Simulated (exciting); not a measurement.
# Core excitons at the F K edge of TlF, part 2 of 3

How far do the exchange and direct terms reshape the F K edge of TlF?

exciting sodium; X-ray absorption, core-level Bethe-Salpeter equation, exchange and statically screened direct term, Tamm-Dancoff, all-electron LAPW+lo LDA.

So far. Step 3 (A richer basis for the empty states): Against the first ground state the total energy moves by -6 meV an atom and the gap by -0.01 eV.

### 4. Screening, kernels and BSE for F atom 2

The absorber has 4 Tl at 2.69 Å and 2 Tl at 3.06 Å (distorted octahedral, site symmetry 4/mmm).

input.xml

```
<input>
  <title>TlF</title>
  <structure speciespath="." autormt="false" epslat="1.0e-5">
    <crystal>
      <basevect>-3.5942590884 3.5942590884 5.7825619403</basevect>
      <basevect>3.5942590884 -3.5942590884 5.7825619403</basevect>
      <basevect>3.5942590884 3.5942590884 -5.7825619403</basevect>
    </crystal>
    <species speciesfile="Tl.xml" rmt="2.300">
      <atom coord="0.0000000000 0.0000000000 0.0000000000"/>
    </species>
    <species speciesfile="F.xml" rmt="2.300">
      <atom coord="0.5000000000 0.5000000000 0.0000000000"/>
    </species>
  </structure>
  <groundstate do="skip" xctype="LDA_PW" ngridk="4 4 5" rgkmax="7" gmaxvr="14" nempty="8" swidth="0.001" maxscl="100" epsengy="1e-5"/>
  <xs xstype="BSE" ngridk="4 4 5" ngridq="4 4 5" vkloff="0.097 0.273 0.493" rgkmax="7" nempty="22" gqmax="3" lmaxapwwf="5" lmaxemat="2" broad="0.01654" tevout="true">
    <energywindow intv="23.458 25.075" points="439"/>
    <screening screentype="full" nempty="39"/>
    <BSE xas="true" xasspecies="2" xasatom="1" xasedge="K" bsetype="singlet" nstlxas="1 18"/>
    <qpointset>
      <qpoint>0 0 0</qpoint>
    </qpointset>
    <plan>
      <doonly task="xsgeneigvec"/>
      <doonly task="writepmatxs"/>
      <doonly task="scrgeneigvec"/>
      <doonly task="scrwritepmat"/>
      <doonly task="screen"/>
      <doonly task="scrcoulint"/>
      <doonly task="exccoulint"/>
    </plan>
  </xs>
</input>
```

input.xml for the last start (plan only)

```
  <plan>
    <doonly task="bse"/>
  </plan>
```

Launch:

```
OMP_NUM_THREADS=1 mpirun -n 2 exciting
OMP_NUM_THREADS=2 exciting
```

Numbers of over 12 decimals in the logs are rounded to 6 here.

What it wrote:

```text
| EXCITING SODIUM started for task xsgeneigvec ( 301)                          =
One-shot GS runs for BSE calculations
One-shot GS runs for k+qmt/2 grids
Info(xsgeneigvec): Generating eigenvectors for Q-point      1
Info(xsgeneigvec): Generation of eigenvectors finished
| EXCITING SODIUM started for task writepmatxs ( 320)                          =
Info(writepmatxs): Momentum matrix elements finished
| EXCITING SODIUM started for task scrgeneigvec ( 401)                         =
One-shot GS runs for BSE calculations
One-shot GS runs for k+qmt/2 grids
Info(xsgeneigvec): Generating eigenvectors for Q-point      1
Using screening GS parameters.
Info(xsgeneigvec): Generation of eigenvectors finished
| EXCITING SODIUM started for task scrwritepmat ( 420)                         =
Info(writepmatxs): Momentum matrix elements finished
Info(scrwritepmat): Momentum matrix elements for screening finished
| EXCITING SODIUM started for task screen ( 430)                               =
Info(screenlauncher): Calculating screening for unshifted q-grid.
Info(screenlauncher): Number of q points:      27
Info(screenlauncher): lowest (partially)  unoccupied state:     14
Info(screenlauncher): highest (partially) occupied state  :     13
Info(screenlauncher): number of occupied states considered:   13
Info(screenlauncher): number of unoccupied states considered:   40
Info(screenlauncher): Starting loop over q-points
Info(screenlauncher): Screening for unshifted q-grid finished
Info(screenlauncher): Screening finished
| EXCITING SODIUM started for task scrcoulint ( 440)                           =
Info(scrcoulintlauncher): Setting up screened Coulomb interaction matrix W.
Info(scrcoulintlauncher): Using momentum transfer vectors from list :   1 to  1
Info(scrcoulintlauncher): Calculating screened Coulomb interaction matrix W
Info(scrcoulintlauncher): Momentum transfer list index: iqmt=  1
Info(scrcoulintlauncher): Momentum transfer: vqmtl=   0.000   0.000   0.000
Info(scrcoulintlauncher): Calculating RR block of W
Info(scrcoulint): Inspecting occupations...
Info(setranges_modxs): Number of non-reduced k-points:       80
Info(setranges_modxs): Number of states considered:       36
Info(setranges_modxs): Number of (partially) occupied states:        2
Info(setranges_modxs): Highest (partially) occupied states:       13
Info(setranges_modxs): Number of (partially) unoccupied states:       23
Info(setranges_modxs): Lowest (partially) unoccupied states:       14
Info(scrcoulint): Selecting transitions...
Info(select_transitions): Inspecting transitions in the  band interval:
  lowest occupied state:   1
  highest occupied state:   2
  lowest unoccupied state:  14
  highest unoccupied state:  31
  Opening gap with a scissor of:      0.000/H      0.000/eV
Info(select_transitions): Number of participating transitions:    2880
Info(scrcoulint): Size of file SCCLI will be about     0.062571 GB
Info(scrcoulint): Using q-grid
Info(scrcoulint): Number of reduced q-points:     27
Info(scrcoulint): Number of non-reduced q-points:     80
Info(scrcoulint): Calculating W(G1,G2,qr) fourier coefficients
Info(scrcoulint): Calculating W matrix elements
Info(scrcoulintlauncher): Screened coulomb interaction finished for iqmt=   1
| EXCITING SODIUM started for task exccoulint ( 441)                           =
Info(exccoulintlauncher): Setting up exchange interaction matrix V.
Info(exccoulintlauncher): Using momentum transfer vectors from list :   1 to  1
Info(exccoulintlauncher):Calculating exchange interaction matrix V
Info(exccoulintlauncher): Momentum transfer list index: iqmt=  1
Info(exccoulintlauncher): Momentum transfer: vqmtl=   0.000   0.000   0.000
Info(exccoulintlauncher): Calculating RR block of V
Info(exccoulint): Inspecting occupations...
Info(setranges_modxs): Number of non-reduced k-points:       80
Info(setranges_modxs): Number of states considered:       36
Info(setranges_modxs): Number of (partially) occupied states:        2
Info(setranges_modxs): Highest (partially) occupied states:       13
Info(setranges_modxs): Number of (partially) unoccupied states:       23
Info(setranges_modxs): Lowest (partially) unoccupied states:       14
Info(exccoulint): Selecting transitions...
Info(select_transitions): Inspecting transitions in the  band interval:
  lowest occupied state:   1
  highest occupied state:   2
  lowest unoccupied state:  14
  highest unoccupied state:  31
  Opening gap with a scissor of:      0.000/H      0.000/eV
Info(select_transitions): Number of participating transitions:    2880
Info(exccoulint): Size of file EXCLI will be about     0.062571 GB
Info(exccoulint): Generating plane wave matrix elements for momentum transfer iqmt=   1
  Timing (in seconds)	   :     331.639
Info(exccoulint): Generating V matrix elements
Info(exccoulint): Zeroing Coulomb potential at G+qmt index:  1
Info(exccoulintlauncher): Exchange interaction finished for iqmt=   1
| EXCITING SODIUM started for task bse ( 445)                                  =
Info(bselauncher): Init time:    1.143298
Info(bselauncher): Setting up and diagonalizing BSE Hamiltonian.
Info(bselauncher): Using momentum transfer vectors from list :   1 to  1
Info(bselauncher): Distributing qmt-points over   1 processes.
Info(bselauncher): BSE type: singlet
Info(bselauncher): Momentum transfer list index: iqmt=  1
Info(bselauncher): Momentum transfer: vqmtl=   0.000   0.000   0.000
Info(bse): Inspecting occupations...
Info(setranges_modxs): Number of non-reduced k-points:       80
Info(setranges_modxs): Number of states considered:       36
Info(setranges_modxs): Number of (partially) occupied states:        2
Info(setranges_modxs): Highest (partially) occupied states:       13
Info(setranges_modxs): Number of (partially) unoccupied states:       23
Info(setranges_modxs): Lowest (partially) unoccupied states:       14
Info(select_transitions): Inspecting transitions in the  band interval:
  lowest occupied state:   1
  highest occupied state:   2
  lowest unoccupied state:  14
  highest unoccupied state:  31
  Opening gap with a scissor of:      0.000/H      0.000/eV
Info(select_transitions): Number of participating transitions:    2880
Info(bse): Selecting transitions...
Info(bse):bsegap (eV):   650.509172
Info(bse): Assembling BSE matrix
  RR/RA blocks of global BSE-Hamiltonian:
  Size of the Hamiltonian:    2880
  Number of k-points:      80
  Distributing matrix to   1 processes
  Local matrix shape   2880 x  2880
Info(bse): max local RAM needed for BSE matrices ~     0.123596 GB
Info(setup_bse_block): Setting up RR part of hamiltonian
Info(setup_bse_block): Singlet spin state
Info(bse): Diagonalizing RR Hamiltonian (TDA)
Info(bse): Invoking Lapack routine ZHEEVR
      2880 eigen solutions found in the interval:
         i1=       1 i2=    2880
Info(bse): Writing excition energies and oscillator strengths to text file.
Info(makespectrum_dist): Making spectrum using formula for coupling with time reversed AR basis.
Info(makespectrum_dist): Using formalism for vanishing momentum transfer.
Info(writederived): Writing quantities derived from the macroscopic dielectric function.
Info(bselauncher): Spectrum finished for iqmt=  1
Info(bselauncher): All done for BSE type singlet
```

It took 14 min on 2 MPI ranks of Arm Neoverse V2, shared host.

Wall time by task: xsgeneigvec 5 s, writepmatxs 6.6 s, scrgeneigvec 2.7 s, scrwritepmat 2.2 s, screen 3.9 min, scrcoulint 4 min, exccoulint 5.6 min, bse 19 s.

The F K spectrum of F atom 2 (energy from the Kohn–Sham onset, core level to the lowest empty state found on the meshes used, 650.33 eV; the ground-state mesh sets it, and the shifted mesh has its lowest transition 0.18 eV above it; Im ε scaled to the maximum of the singlet run; cut below the end of the band set):

```tsv
E (eV)	isotropic	ε ⊥ c	ε ∥ c
-4.0	0.02	0.02	0.02
-3.5	0.03	0.02	0.03
-3.0	0.03	0.03	0.04
-2.5	0.04	0.04	0.05
-2.0	0.06	0.05	0.07
-1.5	0.09	0.08	0.12
-1.0	0.16	0.12	0.23
-0.5	0.33	0.23	0.54
0.0	0.77	0.49	1.32
0.5	1.00	1.00	1.00
1.0	0.86	1.04	0.50
1.5	0.68	0.84	0.36
2.0	0.55	0.65	0.36
2.5	0.49	0.56	0.34
3.0	0.42	0.49	0.27
3.5	0.39	0.46	0.24
4.0	0.34	0.41	0.21
4.5	0.25	0.30	0.15
5.0	0.20	0.25	0.10
5.5	0.14	0.17	0.07
6.0	0.10	0.12	0.06
6.5	0.08	0.09	0.06
7.0	0.07	0.07	0.06
7.5	0.07	0.06	0.09
8.0	0.09	0.06	0.16
8.5	0.16	0.07	0.35
9.0	0.19	0.09	0.38
9.5	0.17	0.10	0.33
10.0	0.23	0.12	0.45
10.5	0.33	0.17	0.65
11.0	0.37	0.26	0.59
11.5	0.35	0.30	0.46
12.0	0.38	0.32	0.49
12.5	0.44	0.43	0.46
13.0	0.43	0.46	0.38
13.5	0.44	0.49	0.34
14.0	0.47	0.52	0.37
14.5	0.46	0.51	0.35
15.0	0.41	0.47	0.31
15.5	0.32	0.34	0.27
16.0	0.24	0.24	0.23
16.5	0.19	0.19	0.18
17.0	0.17	0.18	0.14
17.5	0.18	0.21	0.12
18.0	0.20	0.24	0.11
18.5	0.19	0.23	0.10
19.0	0.20	0.24	0.11
19.5	0.24	0.27	0.17
20.0	0.29	0.32	0.23
```

Maxima (height): 0.5 eV (1.00), 8.8 eV (0.19), 10.9 eV (0.37), 12.6 eV (0.45) and 14.2 eV (0.47).

The Hamiltonian has 2880 rows. The lowest groups of eigenvalues and the brightest ones, on the scale above (the program counts from the shifted mesh's onset, 0.18 eV higher). Core spinors bring spin-forbidden partners, so dark means forbidden by spin or by symmetry, and the shifted mesh splits states that symmetry would keep together:

```tsv
energy (eV)	states within 10 meV	relative strength
-0.452	2	0.04
-0.317	2	0.011
-0.302	2	0.045
-0.260	2	0.014
0.025	1	dark
0.039	1	1.00
0.223	1	0.83
0.337	2	0.35
0.510	2	0.41
0.597	2	0.30
0.630	2	0.37
1.575	4	0.29
```

### 5. Independent particles

input.xml: that of step 4 with these lines changed.

```diff
@@ -19,3 +19,3 @@
     <screening screentype="full" nempty="39"/>
-    <BSE xas="true" xasspecies="2" xasatom="1" xasedge="K" bsetype="singlet" nstlxas="1 18"/>
+    <BSE xas="true" xasspecies="2" xasatom="1" xasedge="K" bsetype="IP" nstlxas="1 18"/>
     <qpointset>
@@ -24,9 +24,3 @@
     <plan>
-      <doonly task="xsgeneigvec"/>
-      <doonly task="writepmatxs"/>
-      <doonly task="scrgeneigvec"/>
-      <doonly task="scrwritepmat"/>
-      <doonly task="screen"/>
-      <doonly task="scrcoulint"/>
-      <doonly task="exccoulint"/>
+      <doonly task="bse"/>
     </plan>
```

Launch:

```
OMP_NUM_THREADS=2 exciting
```

What it wrote:

```text
| EXCITING SODIUM started for task bse ( 445)                                  =
Info(bselauncher): Init time:    1.141569
Info(bselauncher): Setting up and diagonalizing BSE Hamiltonian.
Info(bselauncher): Using momentum transfer vectors from list :   1 to  1
Info(bselauncher): Distributing qmt-points over   1 processes.
Info(bselauncher): BSE type: IP
Info(bselauncher): Momentum transfer list index: iqmt=  1
Info(bselauncher): Momentum transfer: vqmtl=   0.000   0.000   0.000
Info(bse): Inspecting occupations...
Info(setranges_modxs): Number of non-reduced k-points:       80
[...]
highest unoccupied state:  31
  Opening gap with a scissor of:      0.000/H      0.000/eV
Info(select_transitions): Number of participating transitions:    2880
Info(bse): Selecting transitions...
Info(bse):bsegap (eV):   650.509172
Info(bse): IP requested, nothing much to do
Info(bse): Writing excition energies and oscillator strengths to text file.
Info(makespectrum_dist): Making spectrum using formula for coupling with time reversed AR basis.
Info(makespectrum_dist): Using formalism for vanishing momentum transfer.
Info(writederived): Writing quantities derived from the macroscopic dielectric function.
Info(bselauncher): Spectrum finished for iqmt=  1
Info(bselauncher): All done for BSE type IP
```

It took 3 s on 2 threads.

Maxima (height): 2.9 eV (0.54), 4.7 eV (0.52), 11.8 eV (0.26), 13.4 eV (0.37) and 15.9 eV (0.60); 2 lower ones aren't listed. Against the singlet run the r.m.s. difference is 62 %. Moving the earlier curve by +1.8 eV leaves 31 %. The highest maximum lies at 15.9 eV (0.60), against 0.5 eV (1.00).

### 6. Exchange alone

input.xml: that of step 5 with these lines changed.

```diff
@@ -19,3 +19,3 @@
     <screening screentype="full" nempty="39"/>
-    <BSE xas="true" xasspecies="2" xasatom="1" xasedge="K" bsetype="IP" nstlxas="1 18"/>
+    <BSE xas="true" xasspecies="2" xasatom="1" xasedge="K" bsetype="RPA" nstlxas="1 18"/>
     <qpointset>
```

Launch:

```
OMP_NUM_THREADS=2 exciting
```

What it wrote:

```text
| EXCITING SODIUM started for task bse ( 445)                                  =
Info(bselauncher): Init time:    1.139677
Info(bselauncher): Setting up and diagonalizing BSE Hamiltonian.
Info(bselauncher): Using momentum transfer vectors from list :   1 to  1
Info(bselauncher): Distributing qmt-points over   1 processes.
Info(bselauncher): BSE type: RPA
Info(bselauncher): Momentum transfer list index: iqmt=  1
Info(bselauncher): Momentum transfer: vqmtl=   0.000   0.000   0.000
Info(bse): Inspecting occupations...
Info(setranges_modxs): Number of non-reduced k-points:       80
[...]
Info(setup_bse_block): Setting up RR part of hamiltonian
Info(setup_bse_block): Using RPA approximation
Info(bse): Diagonalizing RR Hamiltonian (TDA)
Info(bse): Invoking Lapack routine ZHEEVR
      2880 eigen solutions found in the interval:
         i1=       1 i2=    2880
Info(bse): Writing excition energies and oscillator strengths to text file.
Info(makespectrum_dist): Making spectrum using formula for coupling with time reversed AR basis.
Info(makespectrum_dist): Using formalism for vanishing momentum transfer.
Info(writederived): Writing quantities derived from the macroscopic dielectric function.
Info(bselauncher): Spectrum finished for iqmt=  1
Info(bselauncher): All done for BSE type RPA
```

Elapsed: 20 s, on 2 threads.

Maxima (height): 3.0 eV (0.53), 4.7 eV (0.52), 11.8 eV (0.26), 13.5 eV (0.36) and 15.9 eV (0.61); 2 lower ones aren't listed. The spectrum differs from the independent-particle run by 1 % r.m.s.

### 7. Broadening

Changed against the first singlet run: half width (eV) from 0.45 to 0.11.

input.xml: that of step 6 with these lines changed.

```diff
@@ -16,6 +16,6 @@
   <groundstate do="skip" xctype="LDA_PW" ngridk="4 4 5" rgkmax="7" gmaxvr="14" nempty="8" swidth="0.001" maxscl="100" epsengy="1e-5"/>
-  <xs xstype="BSE" ngridk="4 4 5" ngridq="4 4 5" vkloff="0.097 0.273 0.493" rgkmax="7" nempty="22" gqmax="3" lmaxapwwf="5" lmaxemat="2" broad="0.01654" tevout="true">
-    <energywindow intv="23.458 25.075" points="439"/>
+  <xs xstype="BSE" ngridk="4 4 5" ngridq="4 4 5" vkloff="0.097 0.273 0.493" rgkmax="7" nempty="22" gqmax="3" lmaxapwwf="5" lmaxemat="2" broad="0.00404" tevout="true">
+    <energywindow intv="23.458 25.075" points="1199"/>
     <screening screentype="full" nempty="39"/>
-    <BSE xas="true" xasspecies="2" xasatom="1" xasedge="K" bsetype="RPA" nstlxas="1 18"/>
+    <BSE xas="true" xasspecies="2" xasatom="1" xasedge="K" bsetype="singlet" nstlxas="1 18"/>
     <qpointset>
```

Launch:

```
OMP_NUM_THREADS=2 exciting
```

What it wrote:

```text
| EXCITING SODIUM started for task bse ( 445)                                  =
Info(bselauncher): Init time:    1.143206
Info(bselauncher): Setting up and diagonalizing BSE Hamiltonian.
Info(bselauncher): Using momentum transfer vectors from list :   1 to  1
Info(bselauncher): Distributing qmt-points over   1 processes.
Info(bselauncher): BSE type: singlet
Info(bselauncher): Momentum transfer list index: iqmt=  1
Info(bselauncher): Momentum transfer: vqmtl=   0.000   0.000   0.000
Info(bse): Inspecting occupations...
[...]
Info(setup_bse_block): Setting up RR part of hamiltonian
Info(setup_bse_block): Singlet spin state
Info(bse): Diagonalizing RR Hamiltonian (TDA)
Info(bse): Invoking Lapack routine ZHEEVR
      2880 eigen solutions found in the interval:
         i1=       1 i2=    2880
Info(bse): Writing excition energies and oscillator strengths to text file.
Info(makespectrum_dist): Making spectrum using formula for coupling with time reversed AR basis.
Info(makespectrum_dist): Using formalism for vanishing momentum transfer.
Info(writederived): Writing quantities derived from the macroscopic dielectric function.
Info(bselauncher): Spectrum finished for iqmt=  1
Info(bselauncher): All done for BSE type singlet
```

Elapsed: 20 s, on 2 threads.

The spectrum differs from the singlet run by 29 % r.m.s. The highest maximum lies at 0.2 eV (1.53), against 0.5 eV (1.00). Only the width of each line changes; the area stays. A table step wider than the lines misses their tops.

```tsv
E (eV)	first run	this run
-4.0	0.02	0.01
-3.0	0.03	0.01
-2.0	0.06	0.02
-1.0	0.16	0.04
0.0	0.77	1.23
1.0	0.86	0.92
2.0	0.55	0.43
3.0	0.42	0.41
4.0	0.34	0.42
5.0	0.20	0.22
6.0	0.10	0.07
7.0	0.07	0.03
8.0	0.09	0.03
9.0	0.19	0.19
10.0	0.23	0.20
11.0	0.37	0.45
12.0	0.38	0.33
13.0	0.43	0.44
14.0	0.47	0.55
15.0	0.41	0.48
16.0	0.24	0.21
17.0	0.17	0.13
18.0	0.20	0.22
19.0	0.20	0.17
20.0	0.29	0.37
```

(Part 2 of 3 ends here.)

[Banner, clock and machine lines of the logs are left out without a mark of their own.]

[Logs are printed without paths, hosts, clocks, repeated set-up lines and the standing remarks that a program may print on its own settings, such as how far it seeks lower states.]

[Hosts, paths, dates, database ids (printed as entryN), source tags and the programs' standing remarks are cut or masked in the printed files.]
